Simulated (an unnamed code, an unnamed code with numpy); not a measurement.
# Ac2O3: photoexcited carriers and the lattice

What does a dense electron–hole plasma do to the lattice of Ac2O3?

Program: the unnamed code. Level of theory: DFT PBEsol, scalar-relativistic, plane waves, PAW. Results are calculated unless marked as measured.

Most raw output is cut from this account.

The database entry behind the starting cell is an old determination (1949), so it need not match the best structure at ambient conditions.

**1. The structure**

The structure is trigonal, space group P-3m1 (No. 164). The conventional cell has a = 4.080 Å, b = 4.080 Å, c = 6.300 Å, α = 90.00°, β = 90.00°, γ = 120.00°. Nearest to Ac lie 7 O at 2.49 to 2.78 Å. O has 6 Ac at 2.78 Å nearest. Nearest to O lie 4 Ac at 2.49 to 2.50 Å. Farther neighbours and most contacts between anions are not listed.

Coordinates:

```cif
data_structure
_symmetry_space_group_name_H-M 'P 1'
_symmetry_Int_Tables_number 1
_cell_length_a 4.0800
_cell_length_b 4.0800
_cell_length_c 6.3000
_cell_angle_alpha 90.000
_cell_angle_beta 90.000
_cell_angle_gamma 120.000
_cell_volume 90.82
loop_
_atom_site_label
_atom_site_type_symbol
_atom_site_fract_x
_atom_site_fract_y
_atom_site_fract_z
_atom_site_occupancy
Ac1 Ac 0.33333 0.66667 0.23500 1
Ac2 Ac 0.66667 0.33333 0.76500 1
O3 O 0.00000 0.00000 0.00000 1
O4 O 0.33333 0.66667 0.63000 1
O5 O 0.66667 0.33333 0.37000 1
```

**2. The cell as tabulated**

The cell keeps its given size, so that the results do not carry the functional's error in volume. The ions relax in it.

Contents of input.yaml:

```yaml
crystal:
  lattice:
    - [4.08, 0.0, 0.0]
    - [-2.04, 3.533384, 0.0]
    - [0.0, 0.0, 6.3]
  atoms:
    - { symbol: Ac, position: [0.333333, 0.666667, 0.235] }
    - { symbol: Ac, position: [0.666667, 0.333333, 0.765] }
    - { symbol: O, position: [0.0, 0.0, 0.0] }
    - { symbol: O, position: [0.333333, 0.666667, 0.63] }
    - { symbol: O, position: [0.666667, 0.333333, 0.37] }
kpoints:
  mp_grid: { grid: [6, 6, 4] }
hamiltonian:
  xc: pbesol
scf:
  occupations: { method: gaussian, width: 0.02 }
output:
  forces: true
  stress: true
  eigenvalues: true
  populations: true
relax:
  adjacent_minimum: "off"
  f_tol: 0.001
  max_steps: 60
```

Started as:

```sh
$ dft run input.yaml --threads 4 --pin off --max-ram 9216MiB --backend cpu --events-out ev --progress --plain --runs-dir out
```

Wall time 20 s (4 threads of Arm Neoverse V1, shared host); peak memory 0.66 GiB; 77 s of CPU time.

Step by step:

```tsv
step	energy less that of the first step (eV)	largest force component (eV/Å)
1	0.0000	1.7420
2	0.1787	2.8903
3	-0.1938	0.1648
4	-0.1962	0.1338
5	-0.1997	0.0080
6	-0.1997	0.0005
7	-0.1997	0.0005
```

Relaxation step 2 was tried and not accepted.

The run keeps the 12 symmetry operations that it works with, so distortions that break them were not tested.

The atoms that moved most (Å):

```tsv
atom	dx	dy	dz	length
O4	0.000	0.000	0.086	0.086
O5	0.000	0.000	-0.086	0.086
Ac1	0.000	0.000	0.069	0.069
Ac2	0.000	0.000	-0.069	0.069
```

The relaxed structure:

```xyz
5
Lattice="4.0800 0.0000 0.0000 -2.0400 3.5334 0.0000 0.0000 0.0000 6.3000" Properties=species:S:1:pos:R:3 pbc="T T T"
Ac    0.0000    2.3556    1.5495
Ac    2.0400    1.1778    4.7505
O     0.0000    0.0000    0.0000
O     0.0000    2.3556    4.0549
O     2.0400    1.1778    2.2451
```

This step gave:

| Quantity | Value |
| --- | --- |
| free energy | -33408.4588 eV |
| pressure | -1.979 GPa |
| energy per atom | -6681.6918 eV |
| volume per atom | 18.16 Å³/atom |
| VBM k | 0, -0.5, -0.5 |
| CBM k | 0, 0, 0 |
| gap on the ground-state mesh | 3.449 eV |
| direct gap on the ground-state mesh | 3.708 eV |

The relaxation ends 40 meV an atom lower, with a largest force component of 5.1e-4 eV/Å.

**3. Ground state, excited electrons 0 e/cell**

A single point: the atoms stay put, and the electrons are solved self-consistently.

Contents of input.yaml:

```yaml
crystal:
  lattice:
    - [4.0800002036, 0.0, 0.0]
    - [-2.0400001018, 3.5333838237, 0.0]
    - [0.0, 0.0, 6.3]
  atoms:
    - { symbol: Ac, position: [0.3333333333, 0.6666666667, 0.2459560905] }
    - { symbol: Ac, position: [0.6666666667, 0.3333333333, 0.7540439095] }
    - { symbol: O, position: [0.0, 0.0, 0.0] }
    - { symbol: O, position: [0.3333333333, 0.6666666667, 0.6436315944] }
    - { symbol: O, position: [0.6666666667, 0.3333333333, 0.3563684056] }
kpoints:
  mp_grid: { grid: [9, 9, 6] }
hamiltonian:
  xc: pbesol
scf:
  occupations: { method: fermi_dirac, width: 0.026 }
  n_extra_bands: 11
output:
  forces: true
  stress: true
  eigenvalues: true
  populations: true
```

Elapsed: 11 s, on 4 threads; peak memory 0.77 GiB.

Numbers from this step:

```yaml
vbm_k: 0.3333, 0.3333, 0
gap_on_the_ground_state_mesh: 3.455 eV
```

At this level the gap is 3.46 eV on the k-mesh of the self-consistent run, which can miss the band edges.

**4. Phonons, excited electrons 0 e/cell**

Small displacements give forces, and their differences give the force constants; the supercell sets the range that they can have.

Edit input.yaml of step 3 so:

```diff
@@ -19,5 +19,5 @@
 output:
-  forces: true
-  stress: true
   eigenvalues: true
-  populations: true
+phonons:
+  method: fd
+  supercell: [1, 1, 1]
```

Run time: 1.9 min. Hardware: 4 threads; peak memory 1.1 GiB; 7.4 min of CPU time.

Numbers from this step:

```yaml
point_group: -3m
```

**5. Self-consistent run, excited carriers**

Edit input.yaml of step 4 so:

```diff
@@ -16,8 +16,8 @@
 scf:
-  occupations: { method: fermi_dirac, width: 0.026 }
+  occupations: { method: fermi_dirac, width: 0.026, conduction_electrons: 0.05 }
   n_extra_bands: 11
 output:
+  forces: true
+  stress: true
   eigenvalues: true
-phonons:
-  method: fd
-  supercell: [1, 1, 1]
+  populations: true
```

Wall time 12 s (4 threads); peak memory 0.75 GiB.

**6. Phonons, excited electrons 0.05 e/cell**

Edit input.yaml of step 5 so:

```diff
@@ -19,5 +19,5 @@
 output:
-  forces: true
-  stress: true
   eigenvalues: true
-  populations: true
+phonons:
+  method: fd
+  supercell: [1, 1, 1]
```

Elapsed: 2 min, on 4 threads; peak memory 1.1 GiB.

**7. Self-consistent run, excited carriers**

Edit input.yaml of step 6 so:

```diff
@@ -16,8 +16,8 @@
 scf:
-  occupations: { method: fermi_dirac, width: 0.026, conduction_electrons: 0.05 }
+  occupations: { method: fermi_dirac, width: 0.026, conduction_electrons: 0.2 }
   n_extra_bands: 11
 output:
+  forces: true
+  stress: true
   eigenvalues: true
-phonons:
-  method: fd
-  supercell: [1, 1, 1]
+  populations: true
```

The job ended after 13 s (4 threads; peak memory 0.76 GiB).

**8. Phonons, excited electrons 0.2 e/cell**

Edit input.yaml of step 7 so:

```diff
@@ -19,5 +19,5 @@
 output:
-  forces: true
-  stress: true
   eigenvalues: true
-  populations: true
+phonons:
+  method: fd
+  supercell: [1, 1, 1]
```

The job ended after 2.1 min (4 threads; peak memory 1.1 GiB).

**9. The series**

This step: DFT PBEsol, scalar-relativistic, plane waves, PAW (unnamed code with numpy post-processing).

At the cell of the ground state; adiabatic phonons, no LO-TO term. Series, by row:

```tsv
x electrons a cell held in the conduction bands (e/cell)	carriers (cm^-3)	pressure change (GPa)	gap between the band sets (eV)	Fermi level - valence top (eV)	largest force component (eV/Å)	highest Γ mode (cm⁻¹)	lowest optical Γ mode (cm⁻¹)	lowest mode off Γ (cm⁻¹)
0	0	0	3.455	-	7.00e-4	410.5	78	-
0.05	5.51e20	0.081	3.459	-	0.0294	398.9	77.2	-
0.2	2.20e21	0.216	3.489	-	0.0977	367	75.8	-
```

Table of frequency by x electrons a cell held in the conduction bands:

```tsv
x electrons a cell held in the conduction bands (e/cell)	highest Γ mode (cm⁻¹)	lowest optical Γ mode (cm⁻¹)
0.0000	410	78
0.0500	399	77.2
0.2000	367	75.8
```

**10. Outcome**

```json
{
  "x electrons a cell held in the conduction bands (e/cell), first and last": "0 and 0.2",
  "carriers (cm^-3), first and last": "0 and 2.20e21",
  "pressure change (GPa), first and last": "0 and 0.216",
  "gap between the band sets (eV), first and last": "3.455 and 3.489",
  "largest force component (eV/Å), first and last": "7.00e-4 and 0.0977",
  "highest Γ mode (cm⁻¹), first and last": "410.5 and 367",
  "lowest optical Γ mode (cm⁻¹), first and last": "78 and 75.8"
}
```

In words: With 0.2 excited electrons a cell the highest zone-centre frequency falls by 10.6 %. The highest zone-centre frequency goes from 410 to 367 cm⁻¹ at the last point. At the last point the carriers raise the mean pressure on the clamped cell by 0.2 GPa. Frequencies are ranked by size, not followed by pattern, so where modes cross a single mode can soften far more than these figures show. In the members of the series only the zone centre was solved for the phonons. The ions stay at their ground-state places. The gap column is the Kohn–Sham value and leaves out the change in screened exchange among the carriers. Electrons and holes keep separate Fermi levels, as after a light pulse and before recombination. Spin–orbit coupling is left out, which can shift and split bands of the heavier elements.

[Launcher and loader lines and one remark on files are left out of these logs.]

[Logs are printed without paths, hosts, clocks, repeated set-up lines and the standing remarks that a program may print on its own settings, such as how far it seeks lower states.]

[Hosts, paths, dates, database ids (printed as entryN), source tags and the programs' standing remarks are cut or masked in the printed files.]
